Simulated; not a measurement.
# Charge state +1 of H_O in Al2O3 (R-3c), part 2 of 2

How does the lattice of Al2O3 (R-3c) respond to H_O at charge +1, and which states lie at the filling edge? The model is a cell of 80 host atoms with 1 O taken out and 1 H put in.

Plane-wave PAW DFT, PBE; relaxation and single points of a defect supercell at fixed charge in a uniform background.

So far: The starting structure; Relaxation, PBE.

## Step 3: Levels and charges at this geometry

Level of this step: plane-wave PAW DFT, PBE; single point of a charged defect supercell on the structure relaxed with PBE; PAW set soft_1.

This run also reports how far each state near the gap is spread.

qp1.point/input.yaml

```yaml
crystal:
  checkpoint: "../qp1.relax_smeared.run"
  host: checkpoint
total_charge: 1
basis:
  ecutwfc: 420
  xc_grid: 2
hamiltonian:
  xc: pbe
  pseudopotentials: { kind: paw, paw: { folder: soft_1 } }
kpoints:
  mp_grid: { grid: [1, 1, 1] }
scf:
  occupations: { method: fermi_dirac, width: 0.01 }
  max_iter: 60
output:
  forces: true
  eigenvalues: true
  charged_corrections:
    epsilon: [3.29, 3.29, 3.26]
    static_epsilon: [9.66, 9.66, 11.75]
    defect_position: [0.625, 0.278075, 0.471925]
  eigenstates: { localisation: true }
  populations: true
  band_densities: [{ bands: [v1, v1] }, { bands: [c1, c1] }]
  write_density: true
  write_potential: true
  volumetric_format: npy
  elf: true
checkpoint:
  read: "../qp1.relax_smeared.run"
  write: "../qp1.point.run"
  compress: false
  write_wavefunctions: false
  write_every: 100000
```

On the command line:

```console
dft run input.yaml --threads 4 --pin off --max-ram 7536MiB --backend cpu --events-out ev --progress --plain --runs-dir out
```

Numbers of over 12 decimals in the logs are rounded to 6 here.

Log:

```text
[...]
crystal.checkpoint: the structure is that of <dir>, a `relax` run, at its step 6: its result, under pbe at a charge of 1 e; 80 atoms read, 0 with a starting moment; crystal.structure_sha256 for this input is
[...]
Crystal: 80 atoms, lattice volume = 700.532 Å³
Basis set: ecut = 420 eV, 13721 PW (Γ), exchange–correlation on 144×144×144 points (8 copies of the dense FFT grid, shifted against one another)
Bands: 269, of which v1, the nominal top of the filled ones, is band 189 counted from 1 (188 counted from 0)
Symmetry: 1 space group operations
[...]
k-points: 1
[...]
SCF iter   1: F=—  HF=-44012.928723 eV  |F-HF|=—  |Δ(HF+E_count)|=         —  Δρ=2.07e-6  dr2=2.37e-8  ethr=1.98e-11  ⟨swp⟩=5.0  Hψ=636  notcnv=0
[...]
SCF iter   2: F=-44012.928723 eV  HF=-44012.928723 eV  |F-HF|=2.66e-9  |Δ(HF+E_count)|=   1.87e-9  Δρ=9.53e-7  dr2=5.81e-9  ethr=6.28e-12  ⟨swp⟩=7.0  Hψ=1203  notcnv=0
SCF 1 converged in 2 iterations: F = -44012.928723 eV  dr2 = 5.81e-9
[...]
SCF converged after 2 iterations
Free energy (F): -44012.928723 eV
[...]
Internal energy: -44012.928723 eV  (E = F + TS)
E sigma→0 (E₀):  -44012.928723 eV
Fermi energy:    10.231941 eV
[...]
--- Forces (eV/Å), atoms counted from 1 ---
  atom   1  Al    -0.00103431     0.00024252    -0.00357566
  atom   2  Al    -0.00118726    -0.00232006     0.00235285
  [... 13 atoms left out ...]
  atom  16  O      0.00075507     0.00096804    -0.00047329
  [... 1 atom left out ...]
  atom  18  O      0.00281506     0.00355577     0.00592872
  [... 22 atoms left out ...]
  atom  41  Al    -0.00069066    -0.00312253    -0.00140889
  [... 7 atoms left out ...]
  atom  49  H     -0.00073794     0.00046399    -0.00154966
  [... 3 atoms left out ...]
  atom  53  Al    -0.00057622    -0.00289789     0.00075751
  atom  54  Al     0.00361368     0.00009290    -0.00305293
  [... 2 atoms left out ...]
  atom  57  O      0.00284107     0.00187909    -0.00267577
  atom  58  O     -0.00258256    -0.00045236    -0.00636620
  [... 21 atoms left out ...]
  atom  80  O     -0.00231111     0.00363338    -0.00064128
  max |Σ_I F_I| component: 9.16e-6 eV/Å
[...]
F Makov-Payne    = n/a  (the rows are of the electrons' constant alone; dft place-levels tells what screens the charge)
[...]
--- Band table (eV) ---
[...]
--- Löwdin populations: 80 sites ---
  site symbol       q [e]
     0     Al      1.7135
     1     Al      1.7686
  [... 13 atoms left out ...]
    15      O      6.7773
  [... 1 atom left out ...]
    17      O      6.7756
  [... 22 atoms left out ...]
    40     Al      1.7686
  [... 7 atoms left out ...]
    48      H      1.2347
  [... 3 atoms left out ...]
    52     Al      1.7250
    53     Al      1.7250
  [... 2 atoms left out ...]
    56      O      6.7863
    57      O      6.7756
  [... 21 atoms left out ...]
    79      O      6.7773
  spilling = 0.007518 (of n_electrons = 378.000000)
--- Band densities, each state counted as filled ---
  window                                       electrons  max residual (eV)  cut levels
  bands: [v1, v1]                               2.000000             2.0e-9           0
  bands: [c1, c1]                               2.000000             1.7e-5           0
```

It took 9.6 s on 4 threads of Arm Neoverse N1, shared host; peak memory 0.86 GiB.

States next to the filling edge at the first k-point, on the run's own zero (eigenstates.tsv). The participation number counts the atoms that a state is spread over, of 80; bands count from 0.

```tsv
spin	band	energy (eV)	occupation	participation	largest share on	share
both	183	7.025	2.00	24.5	O67	0.11
both	184	7.026	2.00	31.6	O29	0.09
both	185	7.044	2.00	23.8	O20	0.08
both	186	7.180	2.00	44.4	O10	0.04
both	187	7.181	2.00	45.8	O36	0.04
both	188	7.220	2.00	44.9	O29	0.04
both	189	13.243	0.00	79.0	O15	0.01
both	190	13.741	0.00	8.1	H49	0.26
both	191	14.267	0.00	10.0	H49	0.25
both	192	14.868	0.00	13.8	H49	0.21
both	193	15.676	0.00	62.0	O79	0.02
```

Under PBE at the zone centre alone, the highest filled state is spread over 45 of 80 atoms, and the lowest empty one, 6.02 eV above it, is spread over 79 of 80 atoms.

Löwdin populations of the atoms near the centre, and their excess over far atoms of the same element, which can also hold differences between inequivalent host sites (the log counts sites from 0):

```tsv
atom	distance from the centre (Å)	electrons	excess
H49	0.12	1.235	-
Al41	1.98	1.769	0.052
Al2	1.99	1.769	0.052
Al54	2.09	1.725	0.008
Al53	2.10	1.725	0.008
O80	2.48	6.777	-0.007
O16	2.49	6.777	-0.007
O58	2.61	6.776	-0.009
```

Smooth density of the highest filled band in the ac plane at fractional y = 0.278, through the centre, with atoms of Al and O and H within 0.45 Å of it.

Ten steps, logarithmic in the rise over the least value, from '_' (0.00 Å⁻³) to '@' (0.11 Å⁻³), each cell a mean:
```
..==%%@@@@##==__..----==++--__::**%%%%%%++....--==--====..
__::**%%%%==::..__::--::....____--**##++--::__::----::....
____::==**==..______..::..________::==--..______..::::..__
________::::..__________..____________..____________....__
____....____________________..________________________....
::..__..____________________....________________________..
..::::________________________..::________________________
__......________________________....______________________
__________________________________________________________
____....__________....________________________....________
____::--::..______..--::..____________________..--::..____
__..--**++--________----::..____________________..::::____
__::==****--..________........______________........______
____--++++::__________________________________......______
______::--::______________________________________________
__________________________________________________________
..__________________________..::..______________________..
::--..______________________..----..____________________..
..----::______________________::----..____________________
__..::::________________________......____________________
__________________..________________________..::..________
__::----::______..----::________..::..______..==++--..____
__..++**++::____..==****--______..====--______--####++::__
..--++@@%%++::__::::**##++::__::==**##**--__..::++####==..
```
Columns run along a (10.4 Å), rows up along c (10.4 Å). Atoms in or near the plane, at fractional coordinates: Al at (0.32, 0.32), O at (0.38, 0.03), O at (0.12, 0.47), Al at (0.32, 0.82), O at (0.38, 0.53), O at (0.13, 0.97), Al at (0.83, 0.32), O at (0.87, 0.03), H at (0.62, 0.46), Al at (0.82, 0.82), O at (0.87, 0.53), O at (0.62, 0.97).

Smooth density of the lowest empty band in the ac plane at fractional y = 0.278, through the centre, with atoms of Al and O and H within 0.45 Å of it.

Ten steps, logarithmic in the rise over the least value, from '0' (0.01 × 1e-2 Å⁻³) to '9' (3.60 × 1e-2 Å⁻³), each cell a mean:
```
42699624425532434898334335424
44368724543212442588424532113
44323314555433344223234544433
23333345555554223333345544543
11234455655555211244456654553
21124555665555311134555655554
42124555555544432134555555554
44334555444433333234555444444
44445554333332223334554334444
32345543112222000123442112344
21333442143111013311220254244
23786233155200025774100156424
42799624323300015898510013313
43378624543211103688640122123
44323324455543210256541024433
23333345544554321002220023443
10134456654454311111000123443
21113455665444310123222234444
43223555555544322234443334454
44434555545444443335544334444
44555554434444444445553334444
33345553112444422345542112454
31333553155345412324541354344
33786244157524415874343366434
```
Columns run along a (10.4 Å), rows up along c (10.4 Å). Atoms in or near the plane, at fractional coordinates: Al at (0.32, 0.32), O at (0.38, 0.03), O at (0.12, 0.47), Al at (0.32, 0.82), O at (0.38, 0.53), O at (0.13, 0.97), Al at (0.83, 0.32), O at (0.87, 0.03), H at (0.62, 0.46), Al at (0.82, 0.82), O at (0.87, 0.53), O at (0.62, 0.97).

Electrostatic potential energy in the ac plane at fractional y = 0.278, through the centre, with atoms of Al and O and H within 0.45 Å of it. With pseudopotentials it is smooth inside the atoms' cores, unlike the true potential.

Values in eV, 13 rows by 16 columns, each cell a mean:
```
  7 -11 -24  -2   3  -2  -4   7   7 -11 -23  -2   2  -2  -3   7
 11  11   6   5  -4  -1   0  10  11  11   6   5  -4   0   0  10
  9  11  13  12   4  -1  -5   4   9  10  13  12   4   0  -5   4
  7   3   7  12  12   8   4   7   7   2   7  11  12   9   4   7
 10   2  -3   5  12  13  12  12  10   4  -2   5  12  13  12  12
 10   2   3   5   7  -2   8  10  11   9   6   6   6  -2   8  10
  5 -20 -18   5   7 -11 -12   7   9   0  -3   9   7 -13 -10   7
  9   4 -12  -2  -4  -2   4   9  10   9   1   6  -3  -3   3   9
 11  12  13  10  -2   4  -3   8  11  12  13  11  -1   0  -3   6
  7   6  11  13   9   1  -3   4   7   6  11  13  10   2  -3   2
  8   1   1   9  13  12  10  10   8   1   1   9  13  12  10   9
 11   6  -2   3  10  11  12  11  11   6  -2   3  10  11  12  11
  7 -13  -4   7   7 -14  -2   8   6 -13  -4   7   6 -16  -2   8
```
Columns run along a (10.4 Å; values clipped at the 3rd and 97th percentile), rows up along c (10.4 Å). Atoms in or near the plane, at fractional coordinates: Al at (0.32, 0.32), O at (0.38, 0.03), O at (0.12, 0.47), Al at (0.32, 0.82), O at (0.38, 0.53), O at (0.13, 0.97), Al at (0.83, 0.32), O at (0.87, 0.03), H at (0.62, 0.46), Al at (0.82, 0.82), O at (0.87, 0.53), O at (0.62, 0.97).

From the caveats of place-levels on the PBE run of this state at the zone centre alone, each cut to its opening words:

- charge +1: it parts from the run at its places by a charge that spreads by about 3.4 Å along one vector (1.4 Å or more is wide), by its potential at epsilon [3.29, 3.29, [...]
- charge +1: its only k-point is the zone centre, where a defect's energies can be off by tenths of an eV or more

## Step 4: Summary of results

- charge: +1
- total moment: none, the run has no spin polarisation
- energy gained in the first finished relaxation of this state as set up: 2.69 eV, from the randomly displaced start
- largest displacement from the ideal sites: 0.12 Å
- neighbours of H49: Al 1.93, Al 1.93, Al 2.18, Al 2.19, O 2.59, O 2.59, O 2.64, O 2.64 Å
- move of H49 off its site: 0.12 Å
- highest filled state at the first k-point: spread over 45 of 80 atoms
- lowest empty state at the first k-point: 6.02 eV above it, spread over 79 of 80 atoms

In words: At charge +1 the cell relaxes by 2.69 eV from its start (a figure that depends in part on that start) in its first finished relaxation; after the last one (PBE) atoms stand up to 0.12 Å from the ideal sites; at the first k-point the highest filled state is spread over 45 of 80 atoms and the lowest empty one lies 6.02 eV above it. place-levels (PBE) holds charge +1 at 0 μB, and puts (+1/−1) at 5.65 eV above the valence top, with a gap of 5.85 eV. The energy fell by 2.686 eV from the randomly displaced start; against the sites as typed, H49 ends farthest off, by 0.12 Å, once the mean shift is taken out. Against a neutral run at the same places, place-levels reads the difference in charge as wide (3.38 Å where it is widest against the cell, wide from 1.37 Å); the carrier so read can be that of either run. Limits: sampling at the zone centre alone can move energies of charged and open-shell states by tenths of an eV or more in cells of this size; PBE makes the gap too small and tends to spread out bound carriers.

[Logs are printed without paths, hosts, clocks, repeated set-up lines and the standing remarks that a program may print on its own settings, such as how far it seeks lower states.]

[Hosts, paths, dates, database ids (printed as entryN), source tags and the programs' standing remarks are cut or masked in the printed files.]

[A defect's name tells the site on which it was built; relaxed atoms can leave that site.]

[For some hosts the program warned that the k-mesh of the response run may be too coarse for force constants and the static dielectric constant; such warnings are not shown here.]
